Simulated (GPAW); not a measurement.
**Optical spectrum of MoS2, level by level**

Settings are changed, step by step, from a base run on MoS2. The cell comes from an older database entry, whose edges can differ from later determinations, mostly by under a per cent.

Calculated with GPAW 26.7.0; DFT, PBE, plane-wave PAW (GPAW data sets), scalar-relativistic, RPA, optical limit.

The database entry behind the starting cell differs from later determinations by our own check (about 0.3 % long), so it need not match the best structure at ambient conditions.

## 1. Set-up

Symmetry: P6_3/mmc, No. 194, hexagonal system. The conventional cell has a = 3.169 Å, b = 3.169 Å, c = 12.324 Å, α = 90.00°, β = 90.00°, γ = 120.00°. Nearest to Mo lie 6 S at 2.41 Å. Nearest to S lie 3 Mo at 2.41 Å. Farther neighbours and most contacts between anions are not listed.

## 2. Ground state

First the ground state: is it a metal or has it a gap?

This step: DFT, PBE, plane-wave PAW (GPAW data sets), scalar-relativistic, ground state (GPAW 26.7.0).

gs.py reads:

```python
from ase import Atoms
from ase.dft.bandgap import bandgap
from gpaw import GPAW, PW, FermiDirac

atoms = Atoms(['Mo', 'Mo', 'S', 'S', 'S', 'S'],
              cell=[[3.169000000004, 0.000000000000, 0.000000000000],
                    [-1.584500000002, 2.744434504596, 0.000000000000],
                    [0.000000000000, 0.000000000000, 12.324000000000]],
              scaled_positions=[[0.666666666667, 0.333333333333, 0.750000000000],
                                [0.333333333333, 0.666666666667, 0.250000000000],
                                [0.666666666667, 0.333333333333, 0.377000000000],
                                [0.333333333333, 0.666666666667, 0.877000000000],
                                [0.666666666667, 0.333333333333, 0.123000000000],
                                [0.333333333333, 0.666666666667, 0.623000000000]],
              pbc=[True, True, True])
atoms.calc = GPAW(mode=PW(450), xc='PBE', kpts={'size': (9, 9, 2), 'gamma': True},
                  occupations=FermiDirac(0.05), maxiter=150, txt='gs.txt')
print('energy (eV)', atoms.get_potential_energy())
print('Fermi level (eV)', atoms.calc.get_fermi_level())
print('valence electrons', atoms.calc.get_number_of_electrons())
print('gap (eV)', bandgap(atoms.calc, output=None)[0])
print('direct gap (eV)', bandgap(atoms.calc, direct=True, output=None)[0])
atoms.calc.write('gs.gpw')
```

Launch:

```bash
OMP_NUM_THREADS=1 python gs.py
```

Numbers of over 12 decimals in the logs are rounded to 6 here.

The program printed:

```text
__  _  _
 | _ |_)|_||  |
 |__||  | ||/\| - 26.7.0

Versions:
  Python: 3.12.14
  ASE:    3.29.0
  Numpy:  2.5.5
  Scipy:  1.18.1
  Libxc:  7.0.0

Input parameters:
  mode=PW(ecut=450.000000),
  kpts=MonkhorstPack(size=(9, 9, 2), gamma=True),
  maxiter=150,
  occupations=Occupations(name='fermi-dirac', width=0.05, fixmagmom=False),
  xc=XC(name='PBE')

Diagonalizing LCAO Hamiltonian
Converting LCAO to pw mode

        S
[...]
|         33 |        10.600 |     0.000 |
|        ... |               |           |
|         35 |        13.869 |     0.000 |

Gap: 0.955 eV
Transition (v -> c):
  (s=0, k=0, n=25, [0.00, 0.00, 0.00]) -> (s=0, k=8, n=26, [0.33, -0.11, 0.00])
Direct/indirect transitions are different
Direct gap: 1.637 eV
Transition at: (s=0, k=12, n=25, [0.33, 0.33, 0.00])

--- standard output ---
energy (eV) -44.111847
Fermi level (eV) 8.579689
valence electrons 52.0
gap (eV) 0.955006
direct gap (eV) 1.637265
[key lines of the parts left out:]
Converged in 11 steps
Free energy:     -44.111849
dipole moment: (0.000001, 0.000002, 0.000007)  # |e|*Ang
```

The job ended after 31 s (1 thread of Arm Neoverse V2, shared host; peak memory 0.19 GiB).

Read-outs, printed or worked out from the files:

```
energy                 : -44.11 eV
Fermi energy           : 8.580 eV
gap on the k-mesh      : 0.9550 eV
direct gap on the mesh : 1.637 eV
electrons              : 52
```

There is a gap, 0.96 eV on this mesh (points off the mesh can give less), so no carriers' term is needed.

## 3. Bands for the response

At the fixed density, many empty bands are solved on the mesh of the response, since the spectrum sums over them.

This step: DFT, PBE, plane-wave PAW (GPAW data sets), scalar-relativistic, bands at fixed density (GPAW 26.7.0).

nscf.py reads:

```python
from ase.dft.bandgap import bandgap
from gpaw import GPAW, FermiDirac

calc = GPAW('gs.gpw').fixed_density(kpts={'size': (12, 12, 6), 'gamma': True}, nbands=68, convergence={'bands': 62},
                                    occupations=FermiDirac(0.001), txt='nscf.txt')
print('gap (eV)', bandgap(calc, output=None)[0])
print('direct gap (eV)', bandgap(calc, direct=True, output=None)[0])
print('top band over the Fermi level (eV)', min(calc.get_eigenvalues(kpt=k)[61] for k in range(len(calc.get_ibz_k_points()))) - calc.get_fermi_level())
calc.write('full.gpw', mode='all')
```

Launch:

```bash
OMP_NUM_THREADS=1 python nscf.py
```

The program printed:

```text
Diagonalizing LCAO Hamiltonian
Converting LCAO to pw mode
convergence criteria:
- Maximum integral of absolute [eigenst]ate change: 4e-08 eV^2 / valence electron
maximum number of iterations: 150

SCF iterations
|iter     |      energy | eigst |  dens |
|iter:   1||             | +2.94 |       |
|iter:   2||             | +1.85 |       |
|iter:   3||             | +0.91 |       |
[...]
|iter:  17||             | -7.11 |       |
|iter:  18||             | -7.36 |       |
|iter:  19||             | -7.61c|       |
SCF steps: 19
  __  _  _
 | _ |_)|_||  |
 |__||  | ||/\| - 26.7.0

Versions:
  Python: 3.12.14
  ASE:    3.29.0
  Numpy:  2.5.5
  Scipy:  1.18.1
  Libxc:  7.0.0

Input parameters:
  mode=PW(ecut=450.000000),
  convergence={'bands': 62},
  gpts=array([16, 16, 63]),
  kpts=MonkhorstPack(size=(12, 12, 6), gamma=True),
  maxiter=150,
  nbands=68,
  occupations=Occupations(name='fermi-dirac', width=0.001, fixmagmom=False),
  parallel={},
  xc=XC(name='PBE')

--- standard output ---
gap (eV) 0.881015
direct gap (eV) 1.637265
top band over the Fermi level (eV) 15.896952
```

Elapsed: 5.9 min, on 1 thread; peak memory 0.48 GiB.

Numbers from this step:

```
gap on the k-mesh : 0.8810 eV
```

## 4. Dielectric function, RPA

Transitions between filled and empty bands, summed over the zone, give the optical response, so mesh, band count and broadening shape it.

The induced potential is part of this response.

This step: DFT, PBE, plane-wave PAW (GPAW data sets), scalar-relativistic, RPA, optical limit (GPAW 26.7.0).

df.py reads:

```python
from gpaw.response.df import DielectricFunction

df = DielectricFunction('full.gpw', frequencies={'type': 'nonlinear', 'domega0': 0.03, 'omega2': 8},
                        ecut=50,
                        eta=0.15,
                        nbands=62,
                        txt='df.txt')
for direction in ['x', 'z']:
    df.get_dielectric_function(xc='RPA', direction=direction, filename=f'df_{direction}.csv')
```

Launch:

```bash
OMP_NUM_THREADS=1 python df.py
```

The program printed:

```text
Using integrator: PointIntegrator
NonLinearFrequencyDescriptor(from 0.000 to 82.780 eV, 523 points)
Nonperiodic BCs:  [False False False]
Using integrator: PointIntegrator
NonLinearFrequencyDescriptor(from 0.000 to 82.780 eV, 523 points)
Nonperiodic BCs:  [False False False]

Calculating chi0 body with:
    Ground state adapter containing:
    Number of spins: 1
    Number of kpoints: 864
    Number of irreducible kpoints: 100
    Number of completely occupied states: 26
    Number of partially occupied states: 26

    Linear response parametrization:
    q_c: [0.0, 0.0, 0.0]
[...]
Calculating chi0 optical extensions with:
    Ground state adapter containing:
    Number of spins: 1
    Number of kpoints: 864
    Number of irreducible kpoints: 100
    Number of completely occupied states: 26
    Number of partially occupied states: 26

    Linear response parametrization:
    Number of frequency points: 523
    Planewave cutoff: 50.0
    Number of bands: 62
    Number of planewaves: 81
    Broadening (eta): 0.15
Integrating chi0 head and wings.

Symmetries of q_c:
    Direct symmetries (Uq -> q): 12
    Indirect symmetries (TUq -> q): 0
In total 12 allowed symmetries.

100 groups of equivalent kpoints. 88.425926% reduction.

Integral kind: spectral function wings
```

It took 47 s on 1 thread; peak memory 0.42 GiB.

Read-outs, printed or worked out from the files:

- electronic dielectric constant ε∞, mean over x, y and z (by symmetry where fewer were run): 11.09
- main peak of Im epsilon, first axis: 2.939 eV

The Im ε has structure finer than the step of the table below, so its rows give means over 0.5 eV, whole bins alone (the curve runs from 0 to 15.8 eV). Peaks (eV: height): E ∥ x 2.94: 21.8; E ∥ z 2.55: 4.52, 7.61: 4.13, 9.62: 7.00, 14.49: 2.70.

Values under the direct gap are tails of Lorentzian lines. Im ε against photon energy; means over each step:

```csv
photon energy (eV),E ∥ x,E ∥ z
0.5,0.197,0.0381
1.0,0.526,0.0921
1.5,1.94,0.208
2.0,6.16,0.767
2.5,15.1,3.81
3.0,20.6,3.78
3.5,14.5,2.98
4.0,14.1,2.93
4.5,12.3,2.51
5.0,9.97,2.31
5.5,8.84,2.43
6.0,6.64,2.66
6.5,5.52,2.54
7.0,4.56,3.05
7.5,3.71,3.80
8.0,2.65,3.46
8.5,2.03,3.04
9.0,2.50,4.07
9.5,3.11,6.56
10.0,3.77,6.77
10.5,3.98,6.29
11.0,3.83,5.44
11.5,3.37,5.50
12.0,2.78,4.61
12.5,2.38,3.62
13.0,2.32,2.84
13.5,1.86,2.12
14.0,1.80,1.96
14.5,1.70,2.51
15.0,1.50,2.24
15.5,1.29,2.42
```

## 5. Scissors of 1 eV

The gap is opened by hand; the transitions move up and the static response falls.

df.py, as its differences from that of step 4:

```diff
@@ -6,4 +6,5 @@
                         nbands=62,
+                        eshift=1,
                         txt='df.txt')
-for direction in ['x', 'z']:
+for direction in ['x']:
     df.get_dielectric_function(xc='RPA', direction=direction, filename=f'df_{direction}.csv')
```

Launch:

```bash
OMP_NUM_THREADS=1 python df.py
```

The program printed:

```text
Using integrator: PointIntegrator
NonLinearFrequencyDescriptor(from 0.000 to 82.780 eV, 523 points)
Nonperiodic BCs:  [False False False]
Using integrator: PointIntegrator
NonLinearFrequencyDescriptor(from 0.000 to 82.780 eV, 523 points)
Nonperiodic BCs:  [False False False]

Calculating chi0 body with:
    Ground state adapter containing:
    Number of spins: 1
    Number of kpoints: 864
    Number of irreducible kpoints: 100
    Number of completely occupied states: 26
    Number of partially occupied states: 26

    Linear response parametrization:
    q_c: [0.0, 0.0, 0.0]
[...]
Calculating chi0 optical extensions with:
    Ground state adapter containing:
    Number of spins: 1
    Number of kpoints: 864
    Number of irreducible kpoints: 100
    Number of completely occupied states: 26
    Number of partially occupied states: 26

    Linear response parametrization:
    Number of frequency points: 523
    Planewave cutoff: 50.0
    Number of bands: 62
    Number of planewaves: 81
    Broadening (eta): 0.15
Integrating chi0 head and wings.

Symmetries of q_c:
    Direct symmetries (Uq -> q): 12
    Indirect symmetries (TUq -> q): 0
In total 12 allowed symmetries.

100 groups of equivalent kpoints. 88.425926% reduction.

Integral kind: spectral function wings
```

The job ended after 47 s (1 thread; peak memory 0.42 GiB).

Read-outs, printed or worked out from the files:

| Quantity | Value |
| --- | --- |
| electronic dielectric constant ε∞ along x | 11.04 |
| main peak of Im epsilon, first axis | 3.938 eV |

The runs together. The Im ε by photon energy; read off at these points:

```csv
photon energy (eV),base run,scissors of 1 eV
0.00,0,0
0.50,0.192,0.0753
1.00,0.504,0.167
1.50,1.70,0.307
2.00,5.62,0.588
2.50,15.1,1.77
2.94,21.8,4.71
3.00,21.5,5.71
3.50,14.0,15.3
3.94,14.1,22.0
4.00,14.5,21.7
4.50,12.3,14.1
5.00,9.65,14.5
5.50,9.00,12.3
6.00,6.55,9.71
6.50,5.61,9.03
7.00,4.59,6.57
7.50,3.70,5.64
8.00,2.58,4.61
8.50,1.95,3.72
9.00,2.39,2.60
9.50,2.94,1.97
10.00,3.79,2.41
10.50,4.03,2.96
10.59,4.09,3.16
11.00,3.73,3.80
11.50,3.35,4.04
12.00,2.80,3.74
12.50,2.32,3.36
13.00,2.39,2.81
13.50,1.79,2.33
14.00,1.78,2.39
14.50,1.70,1.80
15.00,1.51,1.80
15.50,1.31,1.72
```

ε∞ along x goes from 13.7 to 11.0 and the main peak goes from 2.94 to 3.94 eV, at about the same cost with the bands' step included (this step alone took 47 s, against 47 s). The two runs hold different numbers of directions, so their times don't compare closely.

## 6. Bootstrap kernel with scissors of 2 eV

A long-range kernel whose strength is iterated with ε.

This step: DFT, PBE, plane-wave PAW (GPAW data sets), scalar-relativistic, linear-response TDDFT with the bootstrap kernel, optical limit (GPAW 26.7.0).

df.py reads:

```python
from gpaw.response.df import DielectricFunction

df = DielectricFunction('full.gpw', frequencies={'type': 'nonlinear', 'domega0': 0.03, 'omega2': 8},
                        ecut=50,
                        eta=0.15,
                        nbands=62,
                        eshift=2,
                        txt='df.txt')
for direction in ['x']:
    df.get_dielectric_function(xc='Bootstrap', direction=direction, filename=f'df_{direction}.csv')
```

Launch:

```bash
OMP_NUM_THREADS=1 python df.py
```

The program printed:

```text
Using integrator: PointIntegrator
NonLinearFrequencyDescriptor(from 0.000 to 82.780 eV, 523 points)
Nonperiodic BCs:  [False False False]
Using integrator: PointIntegrator
NonLinearFrequencyDescriptor(from 0.000 to 82.780 eV, 523 points)
Nonperiodic BCs:  [False False False]

Calculating chi0 body with:
    Ground state adapter containing:
    Number of spins: 1
    Number of kpoints: 864
    Number of irreducible kpoints: 100
    Number of completely occupied states: 26
    Number of partially occupied states: 26

    Linear response parametrization:
    q_c: [0.0, 0.0, 0.0]
[...]
Calculating chi0 optical extensions with:
    Ground state adapter containing:
    Number of spins: 1
    Number of kpoints: 864
    Number of irreducible kpoints: 100
    Number of completely occupied states: 26
    Number of partially occupied states: 26

    Linear response parametrization:
    Number of frequency points: 523
    Planewave cutoff: 50.0
    Number of bands: 62
    Number of planewaves: 81
    Broadening (eta): 0.15
Integrating chi0 head and wings.

Symmetries of q_c:
    Direct symmetries (Uq -> q): 12
    Indirect symmetries (TUq -> q): 0
In total 12 allowed symmetries.

100 groups of equivalent kpoints. 88.425926% reduction.

Integral kind: spectral function wings
```

Run time: 47 s. Hardware: 1 thread; peak memory 0.42 GiB.

This step gave:

```
electronic dielectric constant ε∞ along x : 10.24
main peak of Im epsilon, first axis       : 4.754 eV
```

The runs together. Im ε against photon energy; read off at these points:

```csv
photon energy (eV),base run,bootstrap kernel with scissors of 2 eV
0.00,0,0
0.50,0.192,0.0469
1.00,0.504,0.100
1.50,1.70,0.169
2.00,5.62,0.269
2.50,15.1,0.442
2.94,21.8,0.756
3.00,21.5,0.825
3.50,14.0,2.59
4.00,14.5,9.08
4.50,12.3,22.8
4.75,11.1,26.8
5.00,9.65,23.7
5.50,9.00,14.3
6.00,6.55,14.7
6.50,5.61,11.5
7.00,4.59,8.97
7.50,3.70,8.24
8.00,2.58,6.02
8.50,1.95,5.20
9.00,2.39,4.29
9.50,2.94,3.48
10.00,3.79,2.44
10.50,4.03,1.91
10.59,4.09,1.99
11.00,3.73,2.38
11.50,3.35,2.94
12.00,2.80,3.73
12.50,2.32,3.95
13.00,2.39,3.61
13.50,1.79,3.18
14.00,1.78,2.69
14.50,1.70,2.23
15.00,1.51,2.29
15.50,1.31,1.74
```

ε∞ along x goes from 13.7 to 10.2 and the main peak goes from 2.94 to 4.75 eV, at about the same cost with the bands' step included (this step alone took 47 s, against 47 s). Kernel and scissors change together here, so their effects are mixed. The two runs hold different numbers of directions, so their times don't compare closely.

## 7. Broadening, 0.02 eV

The broadening is typed; it stands in for lifetimes and for the finite mesh, and it sets peak heights.

This step: DFT, PBE, plane-wave PAW (GPAW data sets), scalar-relativistic, RPA, optical limit (GPAW 26.7.0).

df.py reads:

```python
from gpaw.response.df import DielectricFunction

df = DielectricFunction('full.gpw', frequencies={'type': 'nonlinear', 'domega0': 0.03, 'omega2': 8},
                        ecut=50,
                        eta=0.02,
                        nbands=62,
                        txt='df.txt')
for direction in ['x']:
    df.get_dielectric_function(xc='RPA', direction=direction, filename=f'df_{direction}.csv')
```

Launch:

```bash
OMP_NUM_THREADS=1 python df.py
```

The program printed:

```text
Using integrator: PointIntegrator
NonLinearFrequencyDescriptor(from 0.000 to 82.780 eV, 523 points)
Nonperiodic BCs:  [False False False]
Using integrator: PointIntegrator
NonLinearFrequencyDescriptor(from 0.000 to 82.780 eV, 523 points)
Nonperiodic BCs:  [False False False]

Calculating chi0 body with:
    Ground state adapter containing:
    Number of spins: 1
    Number of kpoints: 864
    Number of irreducible kpoints: 100
    Number of completely occupied states: 26
    Number of partially occupied states: 26

    Linear response parametrization:
    q_c: [0.0, 0.0, 0.0]
[...]
Calculating chi0 optical extensions with:
    Ground state adapter containing:
    Number of spins: 1
    Number of kpoints: 864
    Number of irreducible kpoints: 100
    Number of completely occupied states: 26
    Number of partially occupied states: 26

    Linear response parametrization:
    Number of frequency points: 523
    Planewave cutoff: 50.0
    Number of bands: 62
    Number of planewaves: 81
    Broadening (eta): 0.02
Integrating chi0 head and wings.

Symmetries of q_c:
    Direct symmetries (Uq -> q): 12
    Indirect symmetries (TUq -> q): 0
In total 12 allowed symmetries.

100 groups of equivalent kpoints. 88.425926% reduction.

Integral kind: spectral function wings
```

It took 47 s on 1 thread; peak memory 0.42 GiB.

This step gave:

```
electronic dielectric constant ε∞ along x : 13.73
```

The sum runs over mesh points 0.19 Å⁻¹ apart with no interpolation, so peaks are partly noise of the mesh and static values carry its error.

(Part 1 of 2 ends here.)

[Machine, clock and banner lines and Python warnings are left out of the logs.]

[Logs are printed without paths, hosts, clocks, repeated set-up lines and the standing remarks that a program may print on its own settings, such as how far it seeks lower states.]

[Hosts, paths, dates, database ids (printed as entryN), source tags and the programs' standing remarks are cut or masked in the printed files.]
